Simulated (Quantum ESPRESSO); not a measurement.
# Sn K ELNES/XANES of Ca3SnO (Pm-3m) from DFT, part 3 of 3

What does one-electron theory with a core hole give for the Sn K edge of Ca3SnO (Pm-3m)?

Quantum ESPRESSO 7.5; X-ray absorption near-edge structure, plane-wave PAW LDA, one-electron final states by a Lanczos continued fraction.

So far. Step 2 (The field without a hole): The mesh shows no gap, so the system is treated as a metal and the core electron is put at the Fermi level (neutral cell). Step 3 (Spectrum without a core hole, Sn atom 1): Main maxima below 30 eV (height): 8.2 eV (1.20) and 21.8 eV (1.34). A K edge sees empty p states on the absorber.

## Step 7: Spectrum with XCH, Sn atom 1

The Lanczos recursion gives the spectrum without computing empty bands; each polarisation needs a run of its own on the full k mesh. xe0 is set between filled and empty states, and states below it are cut, here at the Fermi level, which holds the excited electron. The file of filecore holds the core orbital, taken from the hole-free data set.

xspectra.in reads:

```
&input_xspectra
   calculation='xanes_dipole', edge='K'
   prefix='x', outdir='tmp', xiabs=1, xe0=10.0061
   xonly_plot=.false., x_save_file='xanes.sav'
   xniter=3000, xcheck_conv=20, xerror=0.005
   xcoordcrys=.false., xepsilon(1)=1, xepsilon(2)=0, xepsilon(3)=0
/
&plot
   xnepoint=501, xemin=-10, xemax=70, terminator=.true., cut_occ_states=.true.
   xgamma=0.4
/
&pseudos
   filecore='../Sn.wfc'
/
&cut_occ
   cut_desmooth=0.1, cut_stepl=0.05, cut_stepu=0.05, cut_ierror=1e-5
/
5 5 5 0 0 0
```

Command:

```bash
> OMP_NUM_THREADS=1 mpirun --oversubscribe --bind-to none -np 4 xspectra.x -nk 4 -in xspectra.in > xspectra.out
```

The log of the run:

```text
     [... banner and references ...]
Reading input_file

     calculation: xanes_dipole

     xepsilon  [cartesian coordinates]:   1.000000   0.000000   0.000000

     xonly_plot: FALSE
        => complete calculation: Lanczos + spectrum plot

     filecore (core-wavefunction file): ../Sn.wfc

     main plot parameters:
        cut_occ_states: TRUE
        gamma_mode:  constant
        -> using xgamma [eV]:  0.40
        xemin [eV]: -10.00
        xemax [eV]:  70.00
        xnepoint:  501
        xe0 [eV]:  10.006100 (energy zero read in input file)

     WARNING: variable ef_r is obsolete

                      Reading SCF save directory: x.save

     tmp/x.save/

     Exchange-correlation= PZ
                           (   1   1   0   0   0   0   0)

     G-vector sticks info

                           Getting the Fermi energy

     From SCF save directory:
        ehomo [eV]:   10.3116 (highest occupied level)
        elumo [eV]:   10.3760 (lowest occupied level)
        ef    [eV]:   10.3116

     -> ef (in eV) will be written in x_save_file

                           Energy zero of the spectrum

     -> ef will NOT be used as energy zero of the spectrum
       (because xe0 read in input file)

     G-vector sticks info

     bravais-lattice index     =            0
     lattice parameter (alat)  =      12.9188  a.u.
     unit-cell volume          =    1524.5671 (a.u.)^3
     number of atoms/cell      =           10
     number of atomic types    =            4
     number of electrons       =       101.00
     number of Kohn-Sham states=           63
     kinetic-energy cutoff     =      47.0000  Ry
     charge density cutoff     =     360.0000  Ry
     Exchange-correlation= PZ
                           (   1   1   0   0   0   0   0)

     celldm(1)=  12.918751  celldm(2)=   0.000000  celldm(3)=   0.000000
     celldm(4)=   0.000000  celldm(5)=   0.000000  celldm(6)=   0.000000

     crystal axes: (cart. coord. in units of alat)
               a(1) = (   0.707107   0.000000   0.707107 )
               a(2) = (   0.000000   0.707107   0.707107 )
               a(3) = (   0.000000  -0.707107   0.707107 )

     reciprocal axes: (cart. coord. in units 2 pi/alat)
               b(1) = (  1.414214  0.000000 -0.000000 )
               b(2) = ( -0.707107  0.707107  0.707107 )
               b(3) = ( -0.707107 -0.707107  0.707107 )

     PseudoPot. #1 for Sn:     Pseudo is Projector augmented-wave + core cor, Zval = 15.0

     PseudoPot. #2 for Sn:     Pseudo is Projector augmented-wave + core cor, Zval = 14.0

     PseudoPot. #3 for Ca:     Pseudo is Projector augmented-wave + core cor, Zval = 10.0

     ../pp/O.lda-n-kjpaw.UPF
     Pseudo is Projector augmented-wave + core cor, Zval =  6.0
     Shape of augmentation charge: PSQ
     Using radial grid of 1095 points,  4 beta functions with:
                l(1) =   0
                l(2) =   0
                l(3) =   1
                l(4) =   1
     Q(r) pseudized with 0 coefficients

     atomic species   valence    mass     pseudopotential
     Sn0              15.00     1.00000     Sn( 1.00)
     Sn               14.00     1.00000     Sn( 1.00)
     Ca               10.00     1.00000     Ca( 1.00)
     O                 6.00     1.00000     O ( 1.00)

     48 Sym. Ops., with inversion, found

   Cartesian axes

     site n.     atom                  positions (alat units)
         1        Sn0    tau(   1) = (   0.0000000   0.0000000   0.0000000  )
         2        Sn     tau(   2) = (   0.0000000   0.0000000   0.7071068  )
         3        Ca     tau(   3) = (   0.3535534  -0.3535534   0.7071068  )
         4        Ca     tau(   4) = (   0.3535534   0.3535534   0.7071068  )
         5        Ca     tau(   5) = (   0.3535534   0.0000000   0.3535534  )
         6        Ca     tau(   6) = (   0.3535534   0.0000000   1.0606602  )
         7        Ca     tau(   7) = (   0.0000000   0.3535534   0.3535534  )
         8        Ca     tau(   8) = (   0.0000000  -0.3535534   0.3535534  )
         9        O      tau(   9) = (   0.3535534  -0.3535534   1.0606602  )
        10        O      tau(  10) = (   0.3535534   0.3535534   1.0606602  )

     number of k points=   125  Marzari-Vanderbilt smearing, width (Ry)=  0.0150

     Number of k-points >= 100: set verbosity='high' to print them.

     Dense  grid:   175551 G-vectors     FFT dimensions: (  80,  80,  80)

     Smooth grid:    66299 G-vectors     FFT dimensions: (  60,  60,  60)

     The potential is recalculated from file :
     tmp/x.save/charge-density

     Starting wfcs are   74 atomic wfcs
     Checking if some PAW data can be deallocated...

               Reading core wavefunction file for the absorbing atom

     ../Sn.wfc successfully read

                              Attributing the PAW radii
                     for the absorbing atom [units: Bohr radius]

        PAW proj 1: r_paw(l= 0)= 3.00  (1.5*r_cut)
        PAW proj 2: r_paw(l= 0)= 3.00  (1.5*r_cut)
        PAW proj 3: r_paw(l= 1)= 3.45  (1.5*r_cut)
        PAW proj 4: r_paw(l= 1)= 3.45  (1.5*r_cut)
        PAW proj 5: r_paw(l= 2)= 2.40  (1.5*r_cut)
        PAW proj 6: r_paw(l= 2)= 2.40  (1.5*r_cut)

        NB: The calculation will not necessary use all these r_paw values.
            - For a edge in the electric-dipole approximation,
              only the r_paw(l=1) values are used.
            - For a K edge in the electric-quadrupole approximation,
              only the r_paw(l=2) values are used.

            - For a L2 or L3 edge in the electric-quadrupole approximation,

              all projectors (s, p and d) are used.

                          Starting XANES calculation
                     in the electric dipole approximation

     Method of calculation based on the Lanczos recursion algorithm
        - STEP 1: Construction of a kpoint-dependent Lanczos basis,
          in which the Hamiltonian is tridiagonal (each 'iter'
          corresponds to the calculation of one more Lanczos vector)
        - STEP 2: Calculation of the cross-section as a continued fraction
          averaged over the k-points.

     ... Begin STEP 1 ...

        Radial transition matrix element(s) used in the calculation of the
        initial vector of the Lanczos basis (|tilde{phi}_abs> normalized)
        | For PAW proj. (l=1) #1: radial matrix element =   0.001160904
        | For PAW proj. (l=1) #2: radial matrix element =   0.002120382

NB: the    32 k-point are not all listed below because npool=  4
        |-------------------------------------------------------------
        ! k-point #     1:  ( 0.0000,  0.0000,  0.0000),  0.0160,   1
        |-------------------------------------------------------------
 okvan= T
        |   Norm of the initial Lanczos vector: 0.15720794E-02
        |   Estimated error at iter     20:   1.00681966
        |   Estimated error at iter     40:   0.58371494
        |   Estimated error at iter     60:   0.41969652
        |   Estimated error at iter     80:   0.33649588
        |   Estimated error at iter    100:   0.12612434
[...]
!   => CONVERGED at iter    280 with error=  0.00171402
        |-------------------------------------------------------------
        ! k-point #     2:  (-0.1414, -0.1414,  0.1414),  0.0160,   1
        |-------------------------------------------------------------
 okvan= T
        |   Norm of the initial Lanczos vector: 0.15720757E-02
[...]
!   => CONVERGED at iter    580 with error=  0.00449708
        |-------------------------------------------------------------
     [... 29 further k-points ...]
        ! k-point #    32:  (-0.0000,  0.0000,  0.2828),  0.0160,   1
        |-------------------------------------------------------------
 okvan= T
        |   Norm of the initial Lanczos vector: 0.15720734E-02
[...]
|   Estimated error at iter    480:   0.01204675
        |   Estimated error at iter    500:   0.00695577
        |   Estimated error at iter    520:   0.00730349
        !   => CONVERGED at iter    540 with error=  0.00340597

     Results of STEP 1 successfully written in x_save_file
     x_save_file name:
     ->  xanes.sav
     x_save_file version:  2

     ... End STEP 1 ...

     ... Begin STEP 2 ...

     The spectrum is calculated using the following parameters:
        xe0 [eV]:   10.0061
        the occupied states are elimintate from the spectrum
        xemin [eV]: -10.00
        xemax [eV]:  70.00
        xnepoint:  501
        constant broadening parameter [eV]:    0.400
        Core level energy [eV]: -0.2920E+05
         (from electron binding energy of neutral atoms in X-ray data booklet)

     Cross-section successfully written in xanes.dat

     ... End STEP 2 ...

                                END JOB XSpectra
```

Wall time 3.3 min (4 MPI ranks of Arm Neoverse V2, shared host); peak memory 0.24 GiB; 13 min of CPU time.

The Sn K spectrum, Sn atom 1, excited-electron core hole (neutral cell) (energy from the energy zero of the input (xe0, at the border of filled and empty states); intensity scaled to a mean of 1 over the first 20 eV; folded afterwards to Lorentzian half width 4.25 eV; the points at xe0, where the cut of filled states can leave a spike, are interpolated):

| E (eV) | intensity |
| --- | --- |
| -2.0 | 0.39 |
| -1.0 | 0.47 |
| 0.0 | 0.57 |
| 1.0 | 0.68 |
| 2.0 | 0.81 |
| 3.0 | 0.93 |
| 4.0 | 1.04 |
| 5.0 | 1.11 |
| 6.0 | 1.13 |
| 7.0 | 1.12 |
| 8.0 | 1.08 |
| 9.0 | 1.02 |
| 10.0 | 0.96 |
| 11.0 | 0.92 |
| 12.0 | 0.91 |
| 13.0 | 0.91 |
| 14.0 | 0.94 |
| 15.0 | 0.98 |
| 16.0 | 1.04 |
| 17.0 | 1.11 |
| 18.0 | 1.17 |
| 19.0 | 1.22 |
| 20.0 | 1.24 |
| 21.0 | 1.23 |
| 22.0 | 1.20 |
| 23.0 | 1.16 |
| 24.0 | 1.11 |
| 25.0 | 1.07 |
| 26.0 | 1.03 |
| 27.0 | 1.00 |
| 28.0 | 0.98 |
| 29.0 | 0.98 |
| 30.0 | 0.98 |
| 31.0 | 1.00 |
| 32.0 | 1.04 |

Main maxima below 30 eV (height): 6.2 eV (1.13) and 20.1 eV (1.24). 

## Step 8: What the core hole does

Both curves are counted from their own zero, so only the shift of weight within the empty states shows.

| E (eV) | no hole | XCH |
| --- | --- | --- |
| -2.0 | 0.32 | 0.39 |
| -1.0 | 0.38 | 0.47 |
| 0.0 | 0.45 | 0.57 |
| 1.0 | 0.54 | 0.68 |
| 2.0 | 0.64 | 0.81 |
| 3.0 | 0.75 | 0.93 |
| 4.0 | 0.87 | 1.04 |
| 5.0 | 0.99 | 1.11 |
| 6.0 | 1.10 | 1.13 |
| 7.0 | 1.17 | 1.12 |
| 8.0 | 1.20 | 1.08 |
| 9.0 | 1.19 | 1.02 |
| 10.0 | 1.14 | 0.96 |
| 11.0 | 1.08 | 0.92 |
| 12.0 | 1.03 | 0.91 |
| 13.0 | 1.00 | 0.91 |
| 14.0 | 0.98 | 0.94 |
| 15.0 | 1.00 | 0.98 |
| 16.0 | 1.03 | 1.04 |
| 17.0 | 1.08 | 1.11 |
| 18.0 | 1.14 | 1.17 |
| 19.0 | 1.21 | 1.22 |
| 20.0 | 1.28 | 1.24 |
| 21.0 | 1.32 | 1.23 |
| 22.0 | 1.34 | 1.20 |
| 23.0 | 1.32 | 1.16 |
| 24.0 | 1.29 | 1.11 |
| 25.0 | 1.25 | 1.07 |
| 26.0 | 1.20 | 1.03 |
| 27.0 | 1.16 | 1.00 |
| 28.0 | 1.11 | 0.98 |
| 29.0 | 1.08 | 0.98 |
| 30.0 | 1.06 | 0.98 |
| 31.0 | 1.05 | 1.00 |
| 32.0 | 1.06 | 1.04 |

With each curve scaled to its own mean, the area from −2 to 6 eV with the hole is 6.4 against 5.3, and the centre of weight from −1 to 20 eV moves by -0.3 eV: the hole pulls the absorber's empty states down.

## Step 9: Runs not followed above

These runs aren't followed: redraws of a spectrum that repeat one shown, runs with a planted fault or a state judged unsound, or a program's part that gave no sound spectrum.

| program | step | status | elapsed |
| --- | --- | --- | --- |
| Quantum ESPRESSO | no core hole, redrawn | converged | 2.2 s |
| Quantum ESPRESSO | spectrum with XCH, redrawn | converged | 2.4 s |

## Step 10: Outcome

| Quantity | Value |
| --- | --- |
| absorber and edge | Sn K, atom 1 of the ground-state input (counted from 1) |
| surroundings | 12 Ca at 3.42 Å (cuboctahedral, site symmetry m-3m) |
| highest intensity below 24 eV | 20.1 eV above the zero, height 1.24 |

In words: The Sn K edge of atom 1, with 12 Ca at 3.42 Å (cuboctahedral, site symmetry m-3m), has its highest intensity of the first 24 eV at 20.1 eV above the zero, 1.2 times the mean level of the first 20 eV (Lorentzian half width 4.25 eV (not a setting of the program: the run's 0.4 eV curve was folded afterwards with a further Lorentzian)). With each curve scaled to its own mean, the area from −2 to 6 eV with the hole is 6.4 against 5.3, and the centre of weight from −1 to 20 eV moves by -0.3 eV: the hole pulls the absorber's empty states down. The unit cell's mesh shows no gap over 0.35 eV. That is right for a metallic compound; for a small-gap or correlated insulator it would be the fault of the functional or of the assumed magnetic order, and the hole would be screened too well. Lifetime broadening is put in by hand, and intensities beyond about 20 eV depend on it and on the partial waves. The structure is a published determination, not relaxed.

[Banner, clock and machine lines of the logs are left out without a mark of their own.]

[Logs are printed without paths, hosts, clocks, repeated set-up lines and the standing remarks that a program may print on its own settings, such as how far it seeks lower states.]

[Hosts, paths, dates, database ids (printed as entryN), source tags and the programs' standing remarks are cut or masked in the printed files.]

[Lists of maxima count a maximum above −3 eV only where it reaches 4 % of the highest in the window and stands out from its surroundings by 2 % of it (1.5 % where it reaches 55 %); shoulders and weaker maxima are passed over, and of the rest the first, up to two pre-edge ones and the few strongest are named.]
